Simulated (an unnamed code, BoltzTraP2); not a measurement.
# Band extrema and thermoelectric coefficients of ZnGeP2

How do electrons and holes move in ZnGeP2? Find the band edges, their curvature and the transport coefficients against doping.

Main program and level: unnamed code; DFT LDA, scalar-relativistic, plane waves, PAW.

### Step 1. Starting point

Symmetry: P-4m2, No. 115, tetragonal system. The conventional cell has a = 3.847 Å, b = 3.847 Å, c = 5.516 Å, α = 90.00°, β = 90.00°, γ = 90.00°. Nearest to Zn lie 4 P at 2.35 Å. Nearest to Ge lie 4 P at 2.38 Å. Nearest to P lie 2 Zn at 2.35 Å and 2 Ge at 2.38 Å. Farther neighbours are not listed.

### Step 2. A first look on a coarse mesh

A coarse mesh with broad smearing shows cheaply whether there is a gap and how far the cell is from rest. The later settings follow from it.

File input.yaml:

```yaml
crystal:
  lattice:
    - [3.846949, 0.0, 0.0]
    - [0.0, 3.846949, 0.0]
    - [0.0, 0.0, 5.515971]
  atoms:
    - { symbol: Zn, position: [0.0, 0.0, 0.0] }
    - { symbol: Ge, position: [0.5, 0.5, 0.5] }
    - { symbol: P, position: [0.0, 0.5, 0.24621] }
    - { symbol: P, position: [0.5, 0.0, 0.75379] }
kpoints:
  mp_grid: { grid: [6, 6, 4] }
hamiltonian:
  xc: lda
scf:
  occupations: { method: gaussian, width: 0.1 }
output:
  forces: true
  stress: true
  eigenvalues: true
```

Command:

```sh
> dft run input.yaml --threads 2 --pin off --max-ram 5120MiB --backend cpu --events-out ev --progress --plain --runs-dir out
```

Numbers of over 12 decimals in the logs are rounded to 6 here.

The log of the run:

```text
Engine: dft, aarch64-unknown-linux-gnu
Pseudopotentials: kind: paw
Pseudopotential: Zn, paw, valence charge 12, recommended cutoff 420 eV (normal), Zn.paw
Pseudopotential: Ge, paw, valence charge 14, recommended cutoff 420 eV (normal), Ge.paw
Pseudopotential: P, paw, valence charge 5, recommended cutoff 420 eV (normal), P.paw
Functional definition: SPW92
  exchange = slater_x
  correlation = pw_c
Crystal: 4 atoms, lattice volume = 81.631 Å³
Basis set: ecut = 420 eV, 1595 PW (Γ)
Bands: 22, of which v1, the nominal top of the filled ones, is band 18 counted from 1 (17 counted from 0)
Symmetry: 8 space group operations
Space group: P-4m2 (ITA 115), of the structure as read, at distance tolerance 4.3e-5 Å
k-points: 30 of 144 (time reversal used)
Non-local potential: Zn, projectors of the file, l = 0: 2, l = 1: 2, l = 2: 3, l = 3: 1
Non-local potential: Ge, projectors of the file, l = 0: 2, l = 1: 2, l = 2: 3, l = 3: 1
Non-local potential: P, projectors of the file, l = 0: 2, l = 1: 2, l = 2: 2
PAW form: soft (Blöchl's): semilocal exchange-correlation on the pseudo side does not see the compensation charge
PAW frozen core: Zn, regenerated for the run's functional, and the local potential with it (the file was generated under x = pbe(κ = 0.804, μ = 0.219515), c = pbe(β = 0.066725))
PAW frozen core: Ge, regenerated for the run's functional, and the local potential with it (the file was generated under x = pbe(κ = 0.804, μ = 0.219515), c = pbe(β = 0.066725))
PAW frozen core: P, regenerated for the run's functional, and the local potential with it (the file was generated under x = pbe(κ = 0.804, μ = 0.219515), c = pbe(β = 0.066725))
PAW one-centre angular grid: Zn, 590 points (default); XC on 64 Gauss nodes
PAW one-centre angular grid: Ge, 590 points (default); XC on 64 Gauss nodes
PAW one-centre angular grid: P, 110 points (default); XC on 64 Gauss nodes
Initial density: superposition of atomic densities (neutral atoms: chi_scale 0, normalization atom), corrected by the library's trained network
Initial wavefunctions: pseudopotential atomic-orbital guess
Functional: x = slater, c = lda
SCF iter   1: F=—  HF=-8914.581022 eV  |F-HF|=—  |Δ(HF+E_count)|=         —  Δρ=5.52e-3  dr2=1.97e-2  ethr=1.77e-3  ⟨swp⟩=6.3  Hψ=3456  notcnv=0
preconditioner: auto → Kerker (q_TF=auto, 2.380 Å⁻¹)  [metal: Δε(μ)=0.049 eV  Ē_g=9.085 eV  σ=0.100 eV  W_gap=0.26  n_scr=20 (ndim 8)  ℏωp=21.0 eV  f_vac=0.008  D(μ)=0.48/eV (n_scr^D=0)]
SCF iter   2: F=—  HF=-8914.574866 eV  |F-HF|=—  |Δ(HF+E_count)|=   6.16e-3  Δρ=2.93e-3  dr2=7.39e-3  ethr=5.47e-5  ⟨swp⟩=2.3  Hψ=1128  notcnv=0
SCF iter   3: F=—  HF=-8914.573735 eV  |F-HF|=—  |Δ(HF+E_count)|=   1.13e-3  Δρ=2.01e-3  dr2=1.71e-3  ethr=2.05e-5  ⟨swp⟩=2.0  Hψ=998  notcnv=0
SCF iter   4: F=—  HF=-8914.572732 eV  |F-HF|=—  |Δ(HF+E_count)|=   1.00e-3  Δρ=3.57e-4  dr2=1.94e-4  ethr=4.75e-6  ⟨swp⟩=2.0  Hψ=970  notcnv=0
SCF iter   5: F=—  HF=-8914.572705 eV  |F-HF|=—  |Δ(HF+E_count)|=   2.66e-5  Δρ=1.30e-4  dr2=3.28e-5  ethr=5.40e-7  ⟨swp⟩=3.0  Hψ=1024  notcnv=0
SCF iter   6: F=—  HF=-8914.572701 eV  |F-HF|=—  |Δ(HF+E_count)|=   4.07e-6  Δρ=6.55e-5  dr2=6.22e-6  ethr=9.12e-8  ⟨swp⟩=2.0  Hψ=1145  notcnv=0
SCF iter   7: F=—  HF=-8914.572701 eV  |F-HF|=—  |Δ(HF+E_count)|=   7.97e-7  Δρ=2.30e-5  dr2=4.54e-7  ethr=1.73e-8  ⟨swp⟩=2.0  Hψ=1200  notcnv=0
SCF iter   8: F=-8914.572700 eV  HF=-8914.572700 eV  |F-HF|=2.65e-8  |Δ(HF+E_count)|=   1.07e-7  Δρ=8.36e-6  dr2=8.59e-8  ethr=2.78e-10  ⟨swp⟩=7.3  Hψ=3209  notcnv=0
SCF 1 converged in 8 iterations: F = -8914.572700 eV  dr2 = 8.59e-8
  greatest PAW one-centre occupation: 0.998 electrons in one spin orbital (limit 2), on the Ge atom at site 1 (counted from 0), in its partial waves of l = 2
SCF converged after 8 iterations
Free energy (F): -8914.572700 eV
Harris-Foulkes:  -8914.572700 eV  (|F-HF|=2.65e-8)
Internal energy: -8914.570321 eV  (E = F + TS)
E sigma→0 (E₀):  -8914.571511 eV
Entropy (-TS):   -0.002379 eV (-0.595 meV/atom)
Fermi energy:    7.002468 eV
--- Per-component energies (eV) ---
  E_band       = -158.480439
  E_kinetic    = 382.515806
  E_local      = -4667.872561  (includes V_loc(G=0)·N_el)
  E_nonlocal   = 1105.606125
  E_hartree    = 1994.056301
  E_xc         = -332.904529
  E_vxc        = -240.138654  (∫ρ·V_xc dr)
  E_paw        = -4774.761270  (= ΣΔE_a)
  E_vpaw       = -726.695251  (= ΣTr[D̂ρ^β])
  E_aug_tail   = -0.000040  (compensation charges beyond the density's cutoff)
  E_ewald      = -2624.910325
  E_core_change = 3.700171  (= ΣΔE_core)
  E_smearing   = -0.002379  (= −TS)
  E_closure    = 0.000000  (closes the sum)
  Σ components = -8914.572700   (vs F -8914.572700, Δ=0.00e0)
--- Forces (eV/Å), atoms counted from 1 ---
  atom   1  Zn    -0.00000000     0.00000000     0.00000000
  atom   2  Ge    -0.00000000     0.00000000     0.00000000
  atom   3  P      0.00000000     0.00000000    -0.13276930
  atom   4  P      0.00000000     0.00000000     0.13276930
  max |Σ_I F_I| component: 5.55e-17 eV/Å
--- Stress (GPa, compression-positive) ---
       -4.700820       0.000000      -0.000000
        0.000000      -4.700820       0.000000
       -0.000000       0.000000      -4.905773
  P = ⅓ Tr σ = -4.7691 GPa (-47.691 kbar)
--- Band table (eV; the first three rows and the last of 30) ---
  k-point 0: bands = [... 14 lower, 3.7456, 6.7666, 7.0010, 7.0010, 7.1002, 7.8508, 9.5654, 10.2254]
  k-point 1: bands = [... 14 lower, 3.9537, 5.0623, 6.3742, 6.3742, 7.7738, 8.1971, 10.4202, 10.5597]
  k-point 2: bands = [... 14 lower, 4.2526, 4.2526, 5.7725, 5.7725, 8.0054, 8.2880, 10.6319, 11.2215]
  k-point 29: bands = [... 14 lower, 2.5878, 3.2232, 3.2232, 3.7650, 10.0327, 10.9682, 10.9682, 11.9905]
```

The job ended after 3 s (2 threads of Arm Neoverse V1, shared host; peak memory 0.33 GiB; 5.7 s of CPU time).

The column dr2 measures how far the density is from self-consistency, as an energy; F and HF (Harris–Foulkes) agree once it is small.

This step gave:

```
free energy                  : -8914.5727 eV
energy at zero smearing      : -8914.5715 eV
smearing term TS             : 0.002379 eV
pressure                     : -4.769 GPa
energy per atom              : -2228.6429 eV
volume per atom              : 20.41 Å³
gap on the ground-state mesh : 0 eV
```

Force by atom:

| atom | x (eV/Å) | y (eV/Å) | z (eV/Å) | size |
| --- | --- | --- | --- | --- |
| Zn1 | 0.000 | 0.000 | 0.000 | 0.000 |
| Ge2 | 0.000 | 0.000 | 0.000 | 0.000 |
| P3 | 0.000 | 0.000 | -0.133 | 0.133 |
| P4 | 0.000 | 0.000 | 0.133 | 0.133 |

The cell starts stretched (-4.8 GPa), and the mesh shows no gap.

### Step 3. Relaxing the structure, k-mesh 12×12×8, smearing width 0.1 eV

Band edges move by tens of meV for each per cent of volume, so cell and ions are relaxed before anything is read from the bands.

input.yaml, the sections that differ from step 2:

```yaml
kpoints:
  mp_grid: { grid: [12, 12, 8] }
output:
  forces: true
  stress: true
  eigenvalues: true
  write_density: true
  write_potential: true
  elf: true
  volumetric_format: npy
relax:
  adjacent_minimum: "off"
  f_tol: 0.005
  max_steps: 80
  cell: { stress_tol: 0.05 }
# crystal, hamiltonian, scf: as in step 2
```

The log of the run:

```text
[...]
Crystal: 4 atoms, lattice volume = 81.631 Å³
Basis set: ecut = 420 eV, 1595 PW (Γ)
Bands: 22, of which v1, the nominal top of the filled ones, is band 18 counted from 1 (17 counted from 0)
Symmetry: 8 space group operations
[...]
k-points: 140 of 1152 (time reversal used)
[...]
SCF iter   1: F=—  HF=-8914.593585 eV  |F-HF|=—  |Δ(HF+E_count)|=         —  Δρ=5.42e-3  dr2=1.95e-2  ethr=1.77e-3  ⟨swp⟩=6.2  Hψ=16075  notcnv=0
[...]
SCF iter   8: F=-8914.585138 eV  HF=-8914.585138 eV  |F-HF|=2.84e-8  |Δ(HF+E_count)|=   4.51e-8  Δρ=8.36e-6  dr2=7.96e-8  ethr=2.78e-10  ⟨swp⟩=11.6  Hψ=24130  notcnv=0
SCF 1 converged in 8 iterations: F = -8914.585138 eV  dr2 = 7.96e-8
[...]
relax step   1: F+E_penalty+E_count = -8914.58513820 eV  Δ(F+E_penalty+E_count) = +0.000e0 eV  max|allowed force component| = 1.368e-1 eV/Å  Δτ_max = 0.0000 Å  P = -4.830 GPa  Ω = 81.631 Å³  (8 SCF iters, dr2 threshold 1.00e-7 eV, accepted)
Crystal: 4 atoms, lattice volume = 78.224 Å³
Basis set: ecut = 420 eV, 1507 PW (Γ)
[...]
iter 1 solved again at ethr=2.34e-5 eV; its pass at ethr=3.10e-3 eV (dr2=8.43e-3 eV) is discarded
[...]
SCF iter   7: F=-8914.658643 eV  HF=-8914.658643 eV  |F-HF|=2.10e-8  |Δ(HF+E_count)|=   2.41e-7  Δρ=2.48e-5  dr2=2.58e-7  ethr=1.11e-9  ⟨swp⟩=11.6  Hψ=25115  notcnv=0
SCF 2 converged in 7 iterations: F = -8914.658643 eV  dr2 = 2.58e-7
  Residual-converged pass: ⟨swp⟩=1.0  Hψ=3644  notcnv=0  max |occ|·‖R‖ = 7.1e-9 eV (tolerance 1.0e-8 eV)  dr2=2.58e-7  dr2_onsite=1.53e-7  max |Δocc| = 3.9e-11
relax step   2: F+E_penalty+E_count = -8914.65864304 eV  Δ(F+E_penalty+E_count) = -7.350e-2 eV  max|allowed force component| = 8.126e-2 eV/Å  Δτ_max = 0.0066 Å  P = -1.722 GPa  Ω = 78.224 Å³  energy of the carried Pulay correction = +1.078e-3 eV  (7 SCF iters, dr2 threshold 4.00e-7 eV, accepted)
Crystal: 4 atoms, lattice volume = 76.447 Å³
Basis set: ecut = 420 eV, 1475 PW (Γ)
[...]
SCF iter   6: F=-8914.668437 eV  HF=-8914.668438 eV  |F-HF|=2.58e-7  |Δ(HF+E_count)|=   9.82e-8  Δρ=1.52e-5  dr2=1.19e-7  ethr=1.11e-9  ⟨swp⟩=12.1  Hψ=26503  notcnv=0
SCF 3 converged in 6 iterations: F = -8914.668437 eV  dr2 = 1.19e-7
[...]
relax step   3: F+E_penalty+E_count = -8914.66843746 eV  Δ(F+E_penalty+E_count) = -9.794e-3 eV  max|allowed force component| = 7.111e-3 eV/Å  Δτ_max = 0.0080 Å  P = +0.227 GPa  Ω = 76.447 Å³  energy of the carried Pulay correction = +1.659e-3 eV  (6 SCF iters, dr2 threshold 4.00e-7 eV, accepted)
[...]
relax step   4: F+E_penalty+E_count = -8914.66851654 eV  Δ(F+E_penalty+E_count) = -7.908e-5 eV  max|allowed force component| = 2.635e-3 eV/Å  Δτ_max = 0.0006 Å  P = -0.006 GPa  Ω = 76.647 Å³  energy of the carried Pulay correction = +1.593e-3 eV  (5 SCF iters, dr2 threshold 1.49e-7 eV, accepted)
[...]
SCF iter   7: F=-8914.667071 eV  HF=-8914.667071 eV  |F-HF|=5.46e-12  |Δ(HF+E_count)|=  9.09e-12  Δρ=8.92e-8  dr2=3.43e-12  ethr=1.00e-12  ⟨swp⟩=8.1  Hψ=18001  notcnv=0
SCF 5 converged in 7 iterations: F = -8914.667071 eV  dr2 = 3.43e-12
relax step   5: F+E_penalty+E_count = -8914.66707069 eV  Δ(F+E_penalty+E_count) = +1.446e-3 eV  max|allowed force component| = 2.502e-3 eV/Å  Δτ_max = 0.0000 Å  P = -0.014 GPa  Ω = 76.647 Å³  stress off target by 1.53e-2 GPa  SCF on the basis re-selected at this cell (its energy is not comparable with the rows above)  (7 SCF iters)
basis re-selected at this cell: Δ(F+E_penalty+E_count) = +1.446e-3 eV, ΔP = -0.008 GPa vs the last step (what re-selecting the basis moved, of the pressure what is left beyond the Pulay correction that the steps carried, after the strain that the cell walked since its last selection, with what the two solves' SCF thresholds leave and, on support functions, any second-order correction that the steps lacked; it is no m [...]
SCF converged after 7 iterations
Free energy (F): -8914.667071 eV
[...]
Internal energy: -8914.666851 eV  (E = F + TS)
E sigma→0 (E₀):  -8914.666961 eV
Entropy (-TS):   -0.000219 eV (-0.055 meV/atom)
Fermi energy:    7.911454 eV
[...]
--- Forces (eV/Å), atoms counted from 1 ---
  atom   1  Zn     0.00000000     0.00000000     0.00000000
  atom   2  Ge     0.00000000     0.00000000    -0.00000000
  atom   3  P     -0.00000000     0.00000000    -0.00250233
  atom   4  P     -0.00000000     0.00000000     0.00250233
  max |Σ_I F_I| component: 2.01e-16 eV/Å
--- Stress (GPa, compression-positive) ---
       -0.015323       0.000000       0.000000
        0.000000      -0.015323       0.000000
        0.000000       0.000000      -0.011865
  P = ⅓ Tr σ = -0.0142 GPa (-0.142 kbar)
--- Band table (eV; the first three rows and the last of 140) ---
  k-point 0: bands = [... 14 lower, 4.3611, 7.6264, 7.8337, 7.8337, 8.1378, 8.6001, 10.5638, 11.0174]
  k-point 1: bands = [... 14 lower, 4.4229, 6.9548, 7.6075, 7.6075, 8.4471, 8.7379, 10.8784, 11.3197]
  k-point 2: bands = [... 14 lower, 4.5942, 5.9560, 7.1218, 7.1218, 8.5643, 9.0627, 11.2195, 11.5900]
  k-point 139: bands = [... 14 lower, 3.1508, 3.7390, 3.7390, 4.3167, 11.0534, 11.8287, 11.8287, 12.7763]
--- Relaxed structure (4 steps of the walk, 4 accepted, 1 SCFs on fresh bases) ---
  F+E_penalty+E_count = -8914.66707069 eV   max|allowed force component| = 2.502e-3 eV/Å   (the final SCF, on the basis selected at the relaxed cell)
  cell:  # Å, volume = 76.6475 Å³
    - [3.769340, 0.0, 0]
    - [0.0, 3.769340, 0.0]
    - [0, 0.0, 5.394700]
  atoms:
    - { symbol: Zn, position: [0, 0.0, 0] }
    - { symbol: Ge, position: [0.500000, 0.500000, 0.5] }
    - { symbol: P, position: [0, 0.500000, 0.243677] }
    - { symbol: P, position: [0.500000, 0.0, 0.756323] }
```

Elapsed: 85 s, on 2 threads; peak memory 0.51 GiB; 2.8 min of CPU time.

Step by step:

| step | energy less that of the first step (eV) | largest force component (eV/Å) | pressure (GPa) | volume (Å³) |
| --- | --- | --- | --- | --- |
| 1 | 0.0000 | 0.1368 | -4.83 | 81.63 |
| 2 | -0.0735 | 0.0813 | -1.72 | 78.22 |
| 3 | -0.0833 | 0.0071 | 0.23 | 76.45 |
| 4 | -0.0834 | 0.0026 | -0.01 | 76.65 |
| 5* | -0.0819 | 0.0025 | -0.01 | 76.65 |

Relaxation steps marked * repeat the geometry before them on a plane-wave basis chosen anew for their cell, so energy and pressure can jump there.

The run keeps the 8 symmetry operations that it works with, so distortions that break them were not tested.

| conventional cell, symmetrised | before | after | change |
| --- | --- | --- | --- |
| a (Å) | 3.847 | 3.769 | -2.0 % |
| b (Å) | 3.847 | 3.769 | -2.0 % |
| c (Å) | 5.516 | 5.395 | -2.2 % |
| volume (Å³/atom) | 20.41 | 19.16 | -6.1 % |

The atoms that moved most (Å, as changes of fractional coordinates times the final cell):

| atom | dx | dy | dz | length |
| --- | --- | --- | --- | --- |
| P3 | 0.000 | 0.000 | -0.014 | 0.014 |
| P4 | 0.000 | 0.000 | 0.014 | 0.014 |

The relaxed structure:

```xyz
4
Lattice="3.7693 0.0000 0.0000 0.0000 3.7693 0.0000 0.0000 0.0000 5.3947" Properties=species:S:1:pos:R:3 pbc="T T T"
Zn    0.0000    0.0000    0.0000
Ge    1.8847    1.8847    2.6974
P     0.0000    1.8847    1.3146
P     1.8847    0.0000    4.0801
```

Numbers from this step:

```yaml
free_energy: -8914.6671 eV
energy_at_zero_smearing: -8914.6670 eV
pressure: -0.01417 GPa
energy_per_atom: -2228.6667 eV
volume_per_atom: 19.16 Å³
vbm_k: 0, 0, 0
cbm_k: 0, -0.5, -0.5
gap_on_the_ground_state_mesh: 0.1144 eV
direct_gap_on_the_ground_state_mesh: 0.3041 eV
```

Electrostatic potential energy in the ac plane at fractional y = 0.000, with atoms of Zn and P within 0.2 Å of it. With pseudopotentials it is smooth inside the atoms' cores, unlike the true potential.

Ten even steps from '0' (-54 eV) to '9' (12 eV), each cell a mean:
```
23478988898642
34588866788754
66787521368876
89986200037899
99985100026999
99986200037999
99998521368999
99998766689999
99999988899999
99999999999999
99999999999999
99999999999999
99999999999999
99999999999999
99999999999999
99999999999999
77899999999987
44689999999854
23479999999643
12468999998632
```
Columns run along a (3.8 Å; values clipped at the 3rd and 97th percentile), rows up along c (5.4 Å). Atoms in or near the plane, at fractional coordinates: Zn at (0.00, 0.00), P at (0.50, 0.76).

ELF in the ac plane at fractional y = 0.000, with atoms of Zn and P within 0.2 Å of it. It is the smooth field of the valence electrons, not physical close to the nuclei.

Ten even steps from '_' (0.00) to '@' (0.91), each cell a mean:
```
____..::==##%%%%%%##==::____
____..==##@@@@%%@@@@**--..__
..::--**@@@@##++%%@@@@++::..
::::++%%@@%%..__--@@@@%%==::
::--**@@@@++____..##@@%%++--
::--**%%%%++____..**%%%%++::
..::==####**==--++####**==..
__..::++**##########**==::__
____..--==****##**++==::..__
______..::--======--::______
________....::::::..________
______________..____________
____________________________
......__________________....
::::....______________....::
::::::....__________..::::::
::::::::....______....::::::
__..::::::..........::::....
____..::::::::::::::::::____
______::::==++++++==::..____
```
Columns run along a (3.8 Å), rows up along c (5.4 Å). Atoms in or near the plane, at fractional coordinates: Zn at (0.00, 0.00), P at (0.50, 0.76).

Valence density in the ac plane at fractional y = 0.000, with atoms of Zn and P within 0.2 Å of it. It is the smooth field of the valence electrons, not physical close to the nuclei.

Values in e/Å³, 20 rows by 14 columns, each cell a mean:
```
22 10  2  1  0  0  0  0  0  0  0  1  3 13
 5  3  1  1  1  1  1  1  1  1  1  1  1  3
 1  1  1  1  1  1  1  1  1  1  1  1  1  1
 0  0  0  1  1  1  0  0  1  1  1  0  0  0
 0  0  0  0  1  1  0  0  0  1  1  0  0  0
 0  0  0  0  1  1  0  0  0  1  1  0  0  0
 0  0  0  0  0  1  1  1  1  1  0  0  0  0
 0  0  0  0  0  0  1  1  1  0  0  0  0  0
 0  0  0  0  0  0  0  0  0  0  0  0  0  0
 0  0  0  0  0  0  0  0  0  0  0  0  0  0
 0  0  0  0  0  0  0  0  0  0  0  0  0  0
 0  0  0  0  0  0  0  0  0  0  0  0  0  0
 0  0  0  0  0  0  0  0  0  0  0  0  0  0
 0  0  0  0  0  0  0  0  0  0  0  0  0  0
 0  0  0  0  0  0  0  0  0  0  0  0  0  0
 0  0  0  0  0  0  0  0  0  0  0  0  0  0
 1  0  0  0  0  0  0  0  0  0  0  0  0  1
 3  2  1  0  0  0  0  0  0  0  0  0  1  2
17  8  2  0  0  0  0  0  0  0  0  1  3 10
38 17  3  1  0  0  0  0  0  0  0  1  5 22
```
Columns run along a (3.8 Å), rows up along c (5.4 Å). Atoms in or near the plane, at fractional coordinates: Zn at (0.00, 0.00), P at (0.50, 0.76).

### Step 4. Relaxation, k-mesh 10×10×8, smearing width 0.01 eV

This relaxation starts from the cell in which the run before ended, with a plane-wave basis chosen for that cell.

input.yaml, the sections that differ from step 3:

```yaml
crystal:
  lattice:
    - [3.7693396932, 0.0, 0.0]
    - [0.0, 3.7693396932, 0.0]
    - [0.0, 0.0, 5.3947004286]
  atoms:
    - { symbol: Zn, position: [0.0, 0.0, 0.0] }
    - { symbol: Ge, position: [0.5, 0.5, 0.5] }
    - { symbol: P, position: [0.0, 0.5, 0.2436769429] }
    - { symbol: P, position: [0.5, 0.0, 0.7563230571] }
kpoints:
  mp_grid: { grid: [10, 10, 8] }
scf:
  occupations: { method: gaussian, width: 0.01 }
# hamiltonian, output, relax: as in step 3
```

The log of the run:

```text
[...]
Crystal: 4 atoms, lattice volume = 76.647 Å³
Basis set: ecut = 420 eV, 1475 PW (Γ)
Bands: 22, of which v1, the nominal top of the filled ones, is band 18 counted from 1 (17 counted from 0)
Symmetry: 8 space group operations
[...]
k-points: 105 of 800 (time reversal used)
[...]
--- Relaxed structure (1 steps of the walk, 1 accepted, 1 SCFs on fresh bases) ---
[...]
cell:  # Å, volume = 76.6475 Å³
    - [3.7693396932, 0.0, 0.0]
    - [0.0, 3.7693396932, 0.0]
    - [0.0, 0.0, 5.3947004286]
  atoms:
    - { symbol: Zn, position: [0.0, 0.0, 0.0] }
    - { symbol: Ge, position: [0.5, 0.5, 0.5] }
    - { symbol: P, position: [0.0, 0.5, 0.243677] }
    - { symbol: P, position: [0.5, 0.0, 0.7563230571] }
[key lines of the parts left out:]
SCF converged after 5 iterations
Free energy (F): -8914.666513 eV
Fermi energy:    7.891060 eV
P = ⅓ Tr σ = -0.0226 GPa (-0.226 kbar)
```

The job ended after 25 s (2 threads; peak memory 0.44 GiB; 50 s of CPU time).

Little changed from the start: no atom moved by 0.005 Å and no cell edge by 0.1 %.

This step gave:

| Item | Value |
| --- | --- |
| free energy | -8914.6665 eV |
| pressure | -0.02260 GPa |
| energy per atom | -2228.6666 eV |
| gap on the ground-state mesh | 0.1138 eV |
| direct gap on the ground-state mesh | 0.3035 eV |

The value for the gap on the ground-state mesh stays at 0.114 eV, as in step 3 (changed since: k-mesh 10×10×8 and smearing width 0.01 eV).

[end of part 1 of 3]

[Launcher and loader lines and one remark on files are left out of these logs.]

[Logs are printed without paths, hosts, clocks, repeated set-up lines and the standing remarks that a program may print on its own settings, such as how far it seeks lower states.]

[Hosts, paths, dates, database ids (printed as entryN), source tags and the programs' standing remarks are cut or masked in the printed files.]
